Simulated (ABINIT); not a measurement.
# K2PtBr6 (Fm-3m): zone-centre phonons

Aim: the zone-centre modes of K2PtBr6 (Fm-3m).

Main program and level: ABINIT 10.8.3; DFT LDA, scalar-relativistic, plane waves, JTH PAW pseudopotentials.

Most raw output is cut from this account.

The database entry behind the starting cell is an old determination (1931), so it need not match the best structure at ambient conditions.

## 1. The structure

It takes space group Fm-3m (No. 225, cubic). The conventional cell has a = 10.350 Å, b = 10.350 Å, c = 10.350 Å, α = 90.00°, β = 90.00°, γ = 90.00°. Nearest to K lie 12 Br at 3.66 Å. Nearest to Pt lie 6 Br at 2.48 Å. Br has 1 Pt at 2.48 Å and 4 K at 3.66 Å nearest. Farther neighbours and most contacts between anions are not listed.

Coordinates:

```cif
data_structure
_symmetry_space_group_name_H-M 'P 1'
_symmetry_Int_Tables_number 1
_cell_length_a 7.3186
_cell_length_b 7.3186
_cell_length_c 7.3186
_cell_angle_alpha 60.000
_cell_angle_beta 60.000
_cell_angle_gamma 60.000
_cell_volume 277.18
loop_
_atom_site_label
_atom_site_type_symbol
_atom_site_fract_x
_atom_site_fract_y
_atom_site_fract_z
_atom_site_occupancy
K1 K 0.25000 0.25000 0.25000 1
K2 K 0.75000 0.75000 0.75000 1
Pt3 Pt 0.00000 0.00000 0.00000 1
Br4 Br 0.76000 0.24000 0.24000 1
Br5 Br 0.24000 0.76000 0.24000 1
Br6 Br 0.24000 0.76000 0.76000 1
Br7 Br 0.76000 0.24000 0.76000 1
Br8 Br 0.24000 0.24000 0.76000 1
Br9 Br 0.76000 0.76000 0.24000 1
```

## 2. A probe with smearing

A first run with smearing and empty bands tells whether the crystal has a gap, which decides between fixed occupations and smearing later on.

Contents of probe.abi:

```
# ground state
tolvrs 1.0d-08
prtden 1
prtwf 1

# basis, mesh and filling
ecut 18.0
pawecutdg 36.0
ngkpt 4 4 4
nshiftk 1
shiftk 0.0 0.0 0.0
istwfk *1
occopt 7
tsmear 0.005
nband 47
nstep 100
diemac 9.0
prtebands 0
prtgsr 0

# cell and atoms
acell 13.83006493 13.83006493 13.83006493
rprim 
    0.0 0.7071067812 0.7071067812
    0.7071067812 0.0 0.7071067812
    0.7071067812 0.7071067812 0.0
ntypat 3
znucl 19 78 35
natom 9
typat 1 1 2 3 3 3 3 3 3
xred 
    0.25 0.25 0.25
    0.75 0.75 0.75
    0.0 0.0 0.0
    0.7600000000 0.2400000000 0.2400000000
    0.2400000000 0.7600000000 0.2400000000
    0.2400000000 0.7600000000 0.7600000000
    0.7600000000 0.2400000000 0.7600000000
    0.2400000000 0.2400000000 0.7600000000
    0.7600000000 0.7600000000 0.2400000000
pp_dirpath "./pseudo"
pseudos "K.xml, Pt.xml, Br.xml"
```

Launch:

```console
$ OMP_NUM_THREADS=1 mpirun -n 8 abinit probe.abi > probe.log
```

The job ended after 30 s (8 MPI ranks of Arm Neoverse V2, shared host; 4 min of CPU time).

Numbers from this step:

```
volume per atom   : 30.80 Å³
pressure          : -2.363 GPa
gap on the k-mesh : 0.8876 eV
```

A gap of 0.89 eV opens on this mesh, so the crystal is taken as an insulator; the printed pressure holds the stress of the finite basis too.

## 3. Relaxation

The harmonic expansion needs vanishing forces, and a free crystal bears no stress, so cell and atoms are brought to rest. Stress is more sensitive to the basis than forces are: the last 3 Ha under the cutoff are smoothed with ecutsm, and the cutoff is raised above that of the later runs.

Contents of relax.abi:

```
# relaxation
ionmov 2
optcell 2
dilatmx 1.08
ntime 40
tolmxf 1.0d-05
tolvrs 1.0d-14
prtwf 0
prtden 0
chksymtnons 0

# basis, mesh and filling
ecut 24.0
ecutsm 3.0
pawecutdg 48.0
ngkpt 4 4 4
nshiftk 1
shiftk 0.0 0.0 0.0
istwfk *1
occopt 1
nband 35
nstep 100
diemac 9.0
prtebands 0
prtgsr 0

# cell and atoms
acell 13.83006493 13.83006493 13.83006493
rprim 
    0.0 0.7071067812 0.7071067812
    0.7071067812 0.0 0.7071067812
    0.7071067812 0.7071067812 0.0
ntypat 3
znucl 19 78 35
natom 9
typat 1 1 2 3 3 3 3 3 3
xred 
    0.25 0.25 0.25
    0.75 0.75 0.75
    0.0 0.0 0.0
    0.7600000000 0.2400000000 0.2400000000
    0.2400000000 0.7600000000 0.2400000000
    0.2400000000 0.7600000000 0.7600000000
    0.7600000000 0.2400000000 0.7600000000
    0.2400000000 0.2400000000 0.7600000000
    0.7600000000 0.7600000000 0.2400000000
pp_dirpath "./pseudo"
pseudos "K.xml, Pt.xml, Br.xml"
```

Launch:

```console
$ OMP_NUM_THREADS=1 mpirun -n 8 abinit relax.abi > relax.log
```

The job ended after 11 min (8 MPI ranks).

Relaxation path:

```csv
step,energy less that of the first step (eV),largest force (eV/Å),volume (Å³)
1,0.0000,0.2587,277.18
2,-0.0305,0.1615,275.19
3,-0.0984,0.3518,265.15
4,-0.1051,0.3146,264.91
5,-0.1785,0.0385,254.69
6,-0.1869,0.0557,249.67
7,-0.1876,0.0135,249.11
8,-0.1876,0.0001,249.04
```

```csv
"conventional cell, symmetrised",before,after,change
a (Å),10.350,9.987,-3.5 %
b (Å),10.350,9.987,-3.5 %
c (Å),10.350,9.987,-3.5 %
volume (Å³/atom),30.80,27.67,-10.2 %
```

The atoms that moved most (Å, as changes of fractional coordinates times the final cell):

```csv
atom,dx,dy,dz,length
Br7,0.000,-0.055,0.000,0.055
Br6,-0.055,0.000,0.000,0.055
Br9,0.000,0.000,-0.055,0.055
Br4,0.055,0.000,0.000,0.055
Br8,0.000,0.000,0.055,0.055
Br5,0.000,0.055,0.000,0.055
```

Read from the output:

* volume per atom: 27.67 Å³
* pressure: -2.88e-4 GPa

The volume changes by -10.2 % in this run and stands -10.2 % from the first cell.

## 4. Self-consistent run for the response

The response is built on these wavefunctions, so the potential is converged far more tightly than an energy would need. The mesh is shifted off Γ, since shifted meshes converge sums over the zone faster.

Contents of gs.abi:

```
# ground state
tolvrs 1.0d-16
prtden 1
prtwf 1

# basis, mesh and filling
ecut 18.0
pawecutdg 36.0
ngkpt 3 3 3
nshiftk 4
shiftk 
    0.5 0.5 0.5
    0.5 0.0 0.0
    0.0 0.5 0.0
    0.0 0.0 0.5
istwfk *1
occopt 1
nband 35
nstep 100
diemac 9.0
prtebands 0
prtgsr 0

# cell and atoms
acell 13.34533104 13.34533104 13.34533104
rprim 
    0.0 0.7071067812 0.7071067812
    0.7071067812 0.0 0.7071067812
    0.7071067812 0.7071067812 0.0
ntypat 3
znucl 19 78 35
natom 9
typat 1 1 2 3 3 3 3 3 3
xred 
    0.25 0.25 0.25
    0.75 0.75 0.75
    0.0 0.0 0.0
    0.7545075832 0.2454924168 0.2454924168
    0.2454924168 0.7545075832 0.2454924168
    0.2454924168 0.7545075832 0.7545075832
    0.7545075832 0.2454924168 0.7545075832
    0.2454924168 0.2454924168 0.7545075832
    0.7545075832 0.7545075832 0.2454924168
pp_dirpath "./pseudo"
pseudos "K.xml, Pt.xml, Br.xml"
```

Launch:

```console
$ OMP_NUM_THREADS=1 mpirun -n 4 abinit gs.abi > gs.log
```

Run time: 82 s. Hardware: 4 MPI ranks.

Read from the output:

* pressure: -0.01908 GPa

The cell stands at -0.019 GPa, close enough for phonons.

## 5. Empty bands

Empty bands on the ground state's density check that the gap assumed so far is there in this cell.

Contents of gap.abi:

```
# empty bands on the ground state's density
iscf -2
getden_filepath "gso_DEN"
tolwfr 1.0d-12
nbdbuf 2
prtwf 0

# basis, mesh and filling
ecut 18.0
pawecutdg 36.0
ngkpt 4 4 4
nshiftk 1
shiftk 0.0 0.0 0.0
istwfk *1
occopt 1
nband 39
nstep 100
diemac 9.0
prtebands 0
prtgsr 0

# cell and atoms
acell 13.34533104 13.34533104 13.34533104
rprim 
    0.0 0.7071067812 0.7071067812
    0.7071067812 0.0 0.7071067812
    0.7071067812 0.7071067812 0.0
ntypat 3
znucl 19 78 35
natom 9
typat 1 1 2 3 3 3 3 3 3
xred 
    0.25 0.25 0.25
    0.75 0.75 0.75
    0.0 0.0 0.0
    0.7545075832 0.2454924168 0.2454924168
    0.2454924168 0.7545075832 0.2454924168
    0.2454924168 0.7545075832 0.7545075832
    0.7545075832 0.2454924168 0.7545075832
    0.2454924168 0.2454924168 0.7545075832
    0.7545075832 0.7545075832 0.2454924168
pp_dirpath "./pseudo"
pseudos "K.xml, Pt.xml, Br.xml"
```

Launch:

```console
$ OMP_NUM_THREADS=1 mpirun -n 4 abinit gap.abi > gap.log
```

It took 22 s on 4 MPI ranks.

Numbers from this step:

```
gap on the k-mesh : 0.6996 eV
```

In this cell the gap on the mesh is 0.70 eV, indirect (smallest direct 0.73 eV), so fixed occupations hold.

## 6. Zone-centre response

The derivative of the wavefunctions by k comes first, since the response to a field is built on it; then the field and the displacements that symmetry doesn't supply are solved at q = 0.

It reads the wavefunctions written in step 4.

Contents of dfpt_gamma.abi:

```
ndtset 2

# common to the responses
getwfk_filepath "gso_WFK"
kptopt 2
nqpt 1
qpt 0.0 0.0 0.0
asr 0
chneut 0

# d/dk
rfelfd1 2
rfdir1 1 1 1
iscf1 -3
tolwfr1 1.0d-20

# displacements, field
rfphon2 1
rfatpol2 1 9
rfdir2 1 1 1
rfelfd2 3
getddk2 1
tolvrs2 1.0d-10
prtwf2 0

# basis, mesh and filling
ecut 18.0
pawecutdg 36.0
ngkpt 3 3 3
nshiftk 4
shiftk 
    0.5 0.5 0.5
    0.5 0.0 0.0
    0.0 0.5 0.0
    0.0 0.0 0.5
istwfk *1
occopt 1
nband 35
nstep 100
diemac 9.0
prtebands 0
prtgsr 0

# cell and atoms
acell 13.34533104 13.34533104 13.34533104
rprim 
    0.0 0.7071067812 0.7071067812
    0.7071067812 0.0 0.7071067812
    0.7071067812 0.7071067812 0.0
ntypat 3
znucl 19 78 35
natom 9
typat 1 1 2 3 3 3 3 3 3
xred 
    0.25 0.25 0.25
    0.75 0.75 0.75
    0.0 0.0 0.0
    0.7545075832 0.2454924168 0.2454924168
    0.2454924168 0.7545075832 0.2454924168
    0.2454924168 0.7545075832 0.7545075832
    0.7545075832 0.2454924168 0.7545075832
    0.2454924168 0.2454924168 0.7545075832
    0.7545075832 0.7545075832 0.2454924168
pp_dirpath "./pseudo"
pseudos "K.xml, Pt.xml, Br.xml"
```

Launch:

```console
$ OMP_NUM_THREADS=1 mpirun -n 16 abinit dfpt_gamma.abi > dfpt_gamma.log
```

The job ended after 17 min (16 MPI ranks).

Numbers from this step:

* miss of the charge sum rule: 0.01233 e
* largest acoustic frequency at the zone centre before the sum rule: 5.54 cm⁻¹
* highest optical zone-centre mode (no LO-TO term): 249.9 cm⁻¹
* lowest optical zone-centre mode: -35.2 cm⁻¹
* mean high-frequency dielectric constant: 4.904
* largest Born charge in size (third of the trace): 1.272 e

Born charge (rows field, columns displacement), before the sum rule (e), principal values of the symmetric part by kind of site:

```csv
atom,atoms with these values,low,middle,high,mean
K1,2,1.27,1.27,1.27,1.27
Pt3,1,0.65,0.65,0.65,0.65
Br4,6,-1.52,-0.04,-0.04,-0.53
```

In full for Pt3:

```
0.65 0.00 0.00
0.00 0.65 0.00
0.00 0.00 0.65
```

High-frequency dielectric tensor:

```
4.90 0.00 0.00
0.00 4.90 0.00
0.00 0.00 4.90
```

The acoustic modes at Γ come out as far as 5.5 cm⁻¹ from zero, where they should vanish, a small numerical error; the Born charges miss their sum rule by 0.012 e, which is good. The lowest optical mode is imaginary, 35i cm⁻¹, an instability at this level and on this k mesh.

## 7. Modes with the sum rule

anaddb reads the merged derivatives, imposes the acoustic sum rule and charge neutrality, and adds the LO-TO term along chosen directions.

Contents of anaddb.abi:

```
ddb_filepath "gamma_DDB"
output_file "anaddb.abo"
outdata_prefix "anaddb"
asr 1
chneut 1
enunit 2
eivec 1
nph1l 1
qph1l 0.0 0.0 0.0 1.0
dieflag 2
nph2l 3
qph2l 
    1.0 0.0 0.0 0.0
    0.0 0.0 1.0 0.0
    1.0 1.0 1.0 0.0
```

Contents of mrgddb.in:

```
gamma_DDB
merged
1
dfpt_gammao_DS2_DDB
```

Launch:

```console
$ mrgddb < mrgddb.in > mrgddb.log
$ OMP_NUM_THREADS=1 anaddb anaddb.abi > anaddb.log
```

Wall time 0.52 s (1 thread).

Read from the output:

| Property | Result |
| --- | --- |
| highest optical zone-centre mode (no LO-TO term) | 249.8 cm⁻¹ |
| lowest optical zone-centre mode | -35.18 cm⁻¹ |
| highest mode moved by the LO-TO term | 253.3 cm⁻¹ |

No LO-TO term; unit eigenvectors of the mass-weighted matrix, from anaddb's displacements. The modes at Γ (shares of kinetic energy by element, %) (negative means imaginary):

```csv
mode,frequency (cm⁻¹),K %,Pt %,Br %
1,-35.2,0,0,100
2,-35.2,0,0,100
3,-35.2,0,0,100
4,0.0,10,26,64
5,0.0,10,26,64
6,0.0,10,26,64
7,62.5,88,6,7
8,62.5,88,6,7
9,62.5,88,6,7
10,64.0,94,0,6
11,64.0,94,0,6
12,64.0,94,0,6
13,75.8,0,0,100
14,75.8,0,0,100
15,75.8,0,0,100
16,99.3,6,0,94
17,99.3,6,0,94
18,99.3,6,0,94
19,112.9,2,18,80
20,112.9,2,18,80
21,112.9,2,18,80
22,196.7,0,0,100
23,196.7,0,0,100
24,222.0,0,0,100
25,249.8,0,50,50
26,249.8,0,50,50
27,249.8,0,50,50
```

Displacements in mode 2 (-35.2 cm⁻¹), the largest set to 1:
```
K1   0.00  0.00  0.00
K2   0.00  0.00  0.00
Pt3  0.00  0.00  0.00
Br4  0.00  0.00  1.00
Br5  0.00  0.00  0.00
Br6  0.00  0.00 -1.00
Br7  0.00  0.00  0.00
Br8 -1.00  0.00  0.00
Br9  1.00  0.00  0.00
```

Displacements in mode 17 (99.3 cm⁻¹), the largest set to 1:
```
K1   0.00 -0.50  0.00
K2   0.00  0.50  0.00
Pt3  0.00  0.00  0.00
Br4  0.00  0.00  1.00
Br5  0.00  0.00  0.00
Br6  0.00  0.00 -1.00
Br7  0.00  0.00  0.00
Br8  1.00  0.00  0.00
Br9 -1.00  0.00  0.00
```

With imaginary modes the relaxed-ion tensors have no meaning and are not tabulated.

The rule also moves an optical mode by 0.9 cm⁻¹.

## 8. Sum rules set otherwise (asr 0)

Without the rule the raw error of the acoustic modes shows.

anaddb.abi: that of step 7 with these lines changed.

```diff
@@ -3,4 +3,4 @@
 outdata_prefix "anaddb"
-asr 1
-chneut 1
+asr 0
+chneut 0
 enunit 2
```

mrgddb.in is that of step 7.

The job ended after 0.51 s (1 thread).

Read from the output:

```
highest optical zone-centre mode (no LO-TO term) : 249.9 cm⁻¹
lowest optical zone-centre mode                  : -35.2 cm⁻¹
```

Zone-centre frequencies as printed; negative means imaginary. Modes:

```csv
mode,frequency (cm⁻¹)
1,-35.2
2,-35.2
3,-35.2
4,5.54
5,5.54
6,5.54
7,63.41
8,63.41
9,63.41
10,64.92
11,64.92
12,64.92
13,75.75
14,75.75
15,75.75
16,99.35
17,99.35
18,99.35
19,113
20,113
21,113
22,196.7
23,196.7
24,222
25,249.9
26,249.9
27,249.9
```

With imaginary modes the relaxed-ion tensors have no meaning and are not tabulated.

## 9. Results

```yaml
space_group_after_relaxation: Fm-3m
volume_per_atom: 27.7 Å³
highest_optical_zone_centre_mode_no_lo_to_term: 249.8 cm⁻¹
lowest_optical_zone_centre_mode: -35.2 cm⁻¹
highest_mode_moved_by_the_lo_to_term: 253.3 cm⁻¹
mean_high_frequency_dielectric_constant: 4.90
largest_born_charge_in_size_third_of_the_trace: 1.27 e
imaginary_optical_modes_at_the_zone_centre_no_q_mesh_in_this_session: yes
```

In words: At the LDA level the optical modes of K2PtBr6 (Fm-3m) at the zone centre (no LO-TO term) run from 35i to 250 cm⁻¹, so the structure is a saddle point, with 3 modes beyond 10i cm⁻¹ there. Along the directions run, the highest mode that the macroscopic field moves lies at 253 cm⁻¹. These are harmonic frequencies at zero temperature: anharmonic shifts and linewidths and thermal expansion are left out. Spin-orbit coupling is left out, which can matter for the heavy elements here. The relaxed cell is 10 % smaller in volume than the measured one, and all results belong to that cell.

[Host names and launcher messages were left out of these logs when they were recorded.]

[Logs are printed without paths, hosts, clocks, repeated set-up lines and the standing remarks that a program may print on its own settings, such as how far it seeks lower states.]

[Hosts, paths, dates, database ids (printed as entryN), source tags and the programs' standing remarks are cut or masked in the printed files.]
